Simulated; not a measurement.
**Second-order optical response of SiC (Moissanite)**

Aim: the second-order susceptibility of SiC (Moissanite), which has no centre of inversion.

Main program and level: unnamed code; DFT, PBE, plane-wave PAW, default files, scalar-relativistic, independent-particle optical response without local fields.

### Step 1. Starting point

It takes space group P6_3mc (No. 186, hexagonal). The conventional cell has a = 3.076 Å, b = 3.076 Å, c = 5.048 Å, α = 90.00°, β = 90.00°, γ = 120.00°. Nearest to Si lie 4 C at 1.87 to 1.94 Å. Nearest to C lie 4 Si at 1.87 to 1.94 Å. Farther neighbours are not listed.

### Step 2. Ground state and bands

The self-consistent density comes first; it also tells whether there is a gap, which decides the occupations and the need for a Drude term.

This step: DFT, PBE, plane-wave PAW, default files, scalar-relativistic, ground state.

Contents of input.yaml:

```yaml
crystal:
  lattice:
    - [3.076, 0.0, 0.0]
    - [-1.538, 2.663894142, 0.0]
    - [0.0, 0.0, 5.048]
  atoms:
    - { symbol: Si, position: [0.6666666667, 0.3333333333, 0.5] }
    - { symbol: Si, position: [0.3333333333, 0.6666666667, 0.0] }
    - { symbol: C, position: [0.6666666667, 0.3333333333, 0.885] }
    - { symbol: C, position: [0.3333333333, 0.6666666667, 0.385] }
kpoints:
  mp_grid: { grid: [8, 8, 5] }
  band_path:
    path:
      - [[0.0, 0.0, 0.0], [0.5, 0.0, 0.0], [0.33333333, 0.33333333, 0.0], [0.0, 0.0, 0.0], [0.0, 0.0, 0.5], [0.5, 0.0, 0.5], [0.33333333, 0.33333333, 0.5], [0.0, 0.0, 0.5]]
      - [[0.5, 0.0, 0.5], [0.5, 0.0, 0.0]]
      - [[0.33333333, 0.33333333, 0.0], [0.33333333, 0.33333333, 0.5]]
    npoints: 7
scf:
  occupations: { method: fermi_dirac, width: 0.05 }
  n_extra_bands: 8
hamiltonian:
  xc: pbe
  pseudopotentials: { kind: paw }
output:
  forces: true
  stress: true
  populations: true
  write_bands: true
  write_density: true
  write_potential: true
  elf: true
  volumetric_format: npy
```

Started as:

```
dft run input.yaml --threads 4 --pin off --max-ram 8192MiB --backend cpu --events-out ev --progress --plain --runs-dir out
```

Numbers of over 12 decimals in the logs are rounded to 6 here.

The program printed:

```text
[...]
Crystal: 4 atoms, lattice volume = 41.364 Å³
Basis set: ecut = 420 eV, 785 PW (Γ), exchange–correlation on 48×48×72 points (8 copies of the dense FFT grid, shifted against one another)
Bands: 16, of which v1, the nominal top of the filled ones, is band 8 counted from 1 (7 counted from 0)
[...]
Space group: P63mc (ITA 186), of the structure as read, at distance tolerance 3.5e-5 Å
k-points: 30 of 320 (time reversal used)
[...]
preconditioner: auto → none  [insulator: Δε(μ)=2.555 eV  Ē_g=14.030 eV  σ=0.050 eV  W_gap=1.00  n_scr=2 (ndim 8)  ℏωp=23.1 eV  f_vac=0.000  D(μ)=0.00/eV (n_scr^D=0)  ε∞_Penn≈3.7]
[...]
SCF 1 converged in 6 iterations: F = -1774.264894 eV  dr2 = 1.26e-10
[...]
SCF converged after 6 iterations
Free energy (F): -1774.264894 eV
[...]
Fermi energy:    11.023662 eV
[...]
```

Wall time 1.5 s (4 threads of Arm Neoverse V1, shared host); peak memory 0.32 GiB; 5.1 s of CPU time.

Read-outs, printed or worked out from the files:

- free energy: -1774.2649 eV
- Fermi energy: 11.02 eV
- gap by band count: 2.580 eV
- electrons: 16
- symmetry operations: 12
- pressure: 3.694 GPa
- gap on the k-mesh: 2.580 eV
- volume: 41.36 Å³
- gap on the path: 2.325 eV
- least direct gap on the path: 4.079 eV

There is a gap, 2.32 eV on the path. The cell is left with a pressure of 3.7 GPa and forces up to 0.75 eV/Å, as it stands unrelaxed at this level.

### Step 3. Spectrum

With the density converged, the vertical transitions are summed over the zone.

This step: DFT, PBE, plane-wave PAW, default files, scalar-relativistic, independent-particle optical response without local fields.

input.yaml, the sections that differ from step 2:

```yaml
kpoints:
  mp_grid: { grid: [8, 8, 5] }
scf:
  occupations: { method: fixed }
output:
  optics:
    e_range: [0, 20]
    de: 0.05
    sigma: 0.1
    nscf_kmesh: { grid: [12, 12, 6] }
    bands: { spectra_wanted_up_to: 20 }
# crystal, hamiltonian: as in step 2
```

The program printed:

```text
[...]
Crystal: 4 atoms, lattice volume = 41.364 Å³
Basis set: ecut = 420 eV, 785 PW (Γ)
Bands: 12, of which v1, the nominal top of the filled ones, is band 8 counted from 1 (7 counted from 0)
Symmetry: 12 space group operations
[...]
k-points: 30 of 320 (time reversal used)
[...]
SCF iter   1: F=—  HF=-1774.264978 eV  |F-HF|=—  |Δ(HF+E_count)|=         —  Δρ=2.40e-3  dr2=2.54e-3  ethr=1.77e-3  ⟨swp⟩=4.5  Hψ=2087  notcnv=0  defer=57
[...]
SCF iter   7: F=-1774.264962 eV  HF=-1774.264962 eV  |F-HF|=8.19e-12  |Δ(HF+E_count)|=  1.79e-10  Δρ=1.20e-7  dr2=3.60e-12  ethr=1.00e-12  ⟨swp⟩=4.5  Hψ=1553  notcnv=0
SCF 1 converged in 7 iterations: F = -1774.264962 eV  dr2 = 3.60e-12
[...]
NSCF: frozen V_eff on 76 k-points
output.optics: what the bands over the 31 summed would add to eps1, eps2 and the energy-loss function is held between a lower and an upper bound (8 Lanczos steps). eps1, eps2 and their loss function (loss_summed_bands) are given on every row as the summed bands alone make them. Along an axis, on a row where the two bounds hold the loss function to about 1 % of the greater of itself and 0.5 % of |1/eps|, its cell (loss_completed) is given, with the completed eps1 and eps2 that it is formed of (a cell that is left empty reads nan in the table and null in the record). The two bounds hold it so along every axis on all 401 rows up to 20.000 eV. [rest of the remark cut]
SCF converged after 7 iterations
Free energy (F): -1774.264962 eV
[...]
Internal energy: -1774.264962 eV  (E = F + TS)
E sigma→0 (E₀):  -1774.264962 eV
Fermi energy:    9.784197 eV
[...]
--- Band table (eV; the first three rows and the last of 30) ---
  k-point 0: bands = [... 4 lower, 8.2273, 9.5073, 9.5073, 9.7842, 14.4016, 15.7946, 16.2903, 16.2903]
  k-point 1: bands = [... 4 lower, 8.3335, 8.7104, 9.3663, 9.3663, 14.5817, 16.3595, 16.3595, 16.5982]
  k-point 2: bands = [... 4 lower, 8.6253, 8.6253, 9.0183, 9.0183, 15.1089, 15.9268, 16.6739, 16.6739]
  k-point 29: bands = [... 4 lower, 3.9767, 4.7468, 7.5481, 7.9827, 14.1410, 14.9451, 15.4556, 16.5468]
```

Elapsed: 21 s, on 4 threads; peak memory 0.68 GiB.

This step gave:

```
electronic dielectric constant ε∞, mean over x, y and z (by symmetry where fewer were run) : 7.293
absorption onset, first axis (α over 10⁴ cm⁻¹, or the direct gap if that lies higher)      : 4.678 eV
main peak of Im epsilon, first axis                                                        : 6.505 eV
least direct gap on the mesh                                                               : 4.079 eV
bands summed                                                                               : 31
spectra valid up to                                                                        : 27.46 eV
program's estimate of the k-sum error in Im epsilon                                        : 0.05 %
electrons in the f-sum                                                                     : 13.55
```

The Im ε has structure finer than the step of the table below, so its rows give means over 0.5 eV, whole bins alone (the curve runs from 0 to 20 eV). Peaks (eV: height): E ∥ x or y 6.50: 21.8; E ∥ z 6.50: 22.0, 7.35: 19.3.

Im ε against photon energy; means over each step:

```csv
photon energy (eV),E ∥ x or y,E ∥ z
4.0,5.5e-5,2.4e-5
4.5,0.0562,0.272
5.0,1.51,7.48
5.5,4.39,11.1
6.0,14.4,16.2
6.5,21.4,20.1
7.0,18.0,14.4
7.5,12.4,17.1
8.0,12.9,11.8
8.5,11.8,9.54
9.0,10.0,8.94
9.5,7.89,6.17
10.0,6.04,5.04
10.5,4.73,4.34
11.0,3.84,3.66
11.5,3.38,3.16
12.0,2.90,2.72
12.5,2.42,2.34
13.0,2.05,1.94
13.5,1.72,1.62
14.0,1.42,1.32
14.5,1.22,1.10
15.0,1.06,0.914
15.5,0.904,0.796
16.0,0.776,0.694
16.5,0.655,0.626
17.0,0.560,0.580
17.5,0.488,0.518
18.0,0.425,0.445
18.5,0.385,0.379
19.0,0.336,0.336
19.5,0.268,0.326
```

### Step 4. Second-order susceptibility

Perturbation theory gives the static χ(2) as a third derivative of the energy, with local fields and without empty bands; it vanishes with a centre of inversion.

This step: DFT, PBE, plane-wave PAW, default files, scalar-relativistic, static second-order response by perturbation theory.

Edit input.yaml of step 3 so:

```diff
@@ -17,8 +17,3 @@
   pseudopotentials: { kind: paw }
-output:
-  optics:
-    e_range: [0, 20]
-    de: 0.05
-    sigma: 0.1
-    nscf_kmesh: { grid: [12, 12, 6] }
-    bands: { spectra_wanted_up_to: 20 }
+dielectric:
+  raman: true
```

The program printed:

```text
[...]
Crystal: 4 atoms, lattice volume = 41.364 Å³
Basis set: ecut = 420 eV, 785 PW (Γ), exchange–correlation on 48×48×72 points (8 copies of the dense FFT grid, shifted against one another)
Bands: 12, of which v1, the nominal top of the filled ones, is band 8 counted from 1 (7 counted from 0)
[...]
k-points: 93 of 320 (irreducible under 2 space group operations, time reversal used)
[...]
SCF 1 converged in 7 iterations: F = -1774.264894 eV  dr2 = 3.34e-12
[...]
DFPT response loops at Γ: preconditioner auto → Resta (q_TF=auto, 2.329 Å⁻¹)  ε∞=4.8 (no band partly filled); β = 1.00, the filter's whole step (`scf.mixing.beta` (0.50) is not read by the response loops at its default; to damp them type it under 1.00, their step now; it binds the ground state too); Broyden in place of MSR1
[...]
Bands: 9, of which v1, the nominal top of the filled ones, is band 8 counted from 1 (7 counted from 0)
k-points: 224
[...]
SCF 1 converged in 5 iterations: F = -1774.264991 eV  dr2 = 1.61e-11
[...]
SCF converged after 7 iterations
Free energy (F): -1774.264894 eV
[...]
Fermi energy:    9.784123 eV
[...]
ε∞ (high-frequency dielectric tensor):
[...]
solved inside a basis spanned on kpoints, on 14×14×8 k-points transformed towards the longest dipole: ε∞ is read to err by 2.3e-2, Z* by 1.3e-2 e (field_mesh: kpoints solves on kpoints); Z* is corrected for what the basis lacks
[...]
```

Elapsed: 2.2 min, on 4 threads; peak memory 1.6 GiB; 8.7 min of CPU time.

Numbers from this step:

| Quantity | Value |
| --- | --- |
| largest chi(2) component at low energy | 12.23 pm/V |

Static second-order susceptibility; symmetry ties some of these components together. Chi2, by row:

```csv
component,χ(2) (pm/V),d (pm/V)
xxz,-12.23,-6.12
yyz,-12.23,-6.12
zzz,3.17,1.59
```

### Step 5. Outcome

- gap on the path: 2.32 eV
- least direct gap on the path: 4.08 eV
- electronic dielectric constant ε∞, mean over x, y and z (by symmetry where fewer were run) (independent particles): 7.29
- absorption onset, first axis (α over 10⁴ cm⁻¹, or the direct gap if that lies higher): 4.68 eV
- main peak of Im epsilon, first axis: 6.50 eV
- largest chi(2) component at low energy (second-order susceptibility): 12.2 pm/V

In words: The largest component at low energy is 12.2 pm/V. In the base spectrum excitons and phonon-assisted transitions are missing, and so are local fields; PBE gaps are as a rule too small, which pulls the onset down and ε∞ up. In the base run ε includes the program's bounded estimate of what the bands above those summed add.

[Logs are printed without paths, hosts, clocks, repeated set-up lines and the standing remarks that a program may print on its own settings, such as how far it seeks lower states.]

[Hosts, paths, dates, database ids (printed as entryN), source tags and the programs' standing remarks are cut or masked in the printed files.]
